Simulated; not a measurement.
Entries from a set of simulations; values are calculated unless marked as measured.

## GeS (Pnma): spin-orbit coupling beyond the local functionals

Symmetry: Pnma, No. 62, orthorhombic system. The conventional cell has a = 10.481 Å, b = 3.646 Å, c = 4.299 Å, α = 90.00°, β = 90.00°, γ = 90.00°. Nearest to Ge lie 3 S at 2.44 to 2.45 Å. S has 3 Ge at 2.44 to 2.45 Å nearest. Farther neighbours and most contacts between anions are not listed.

```
Ge S
1.0
    10.48100    0.00000    0.00000
     0.00000    3.64600    0.00000
     0.00000    0.00000    4.29900
Ge S
4 4
Cartesian
  1.2797 0.9115 0.5490
  3.9608 2.7345 2.6985
  6.5202 0.9115 1.6005
  9.2013 2.7345 3.7500
  8.9036 0.9115 2.1594
  6.8179 2.7345 0.0099
  3.6631 0.9115 4.2891
  1.5774 2.7345 2.1396
```

* method: DFT, HSE06 with spin-orbit coupling, plane waves, PAW (and 1 further level or step)
* program: unnamed code
* settings of one run: cutoff 420 eV, 2×4×4 k-mesh, default PAW
* cost: 2 runs, 3.2 min in all on 1 × NVIDIA H100 80GB HBM3 (shared by 6 runs) with 3 threads of AMD EPYC 7R13 (Zen 3), shared host (the runs of this entry)
* notes: The cell and positions come from the Crystallography Open Database and are kept as given unless a step says otherwise. The lattice is static and excitons are left out.
* HSE06: 1.67 eV
* HSE06+SOC: 1.66 eV

Spin-orbit coupling changes the gap by −0.005 eV and the least direct gap by −0.01 eV. Against experiment, by HSE06+SOC: the direct gap of 1.70 eV lies −0.08 eV from the measured 1.78 eV (exciton, 5 K, 2021); the direct gap of 1.70 eV lies −0.07 eV from the measured 1.778 eV (exciton, 0 K, encapsulated, 2023). An exciton line or allowed optical edge lies below the quasiparticle gap by the binding energy; a forbidden edge can push the onset above it.

[Paths, hosts, dates, memory and timing lines, banners, echoed tables and standing remarks are left out of the program output.]

[Logs are printed without paths, hosts, clocks, repeated set-up lines and the standing remarks that a program may print on its own settings, such as how far it seeks lower states.]

[Runs of the session that timed out or met a known fault of the program may be left out.]

[Cells called generated may have been cut or substituted from an entry of the Crystallography Open Database or the Materials Project.]

[Hosts, paths, dates, database ids (printed as entryN), source tags and the programs' standing remarks are cut or masked in the printed files.]
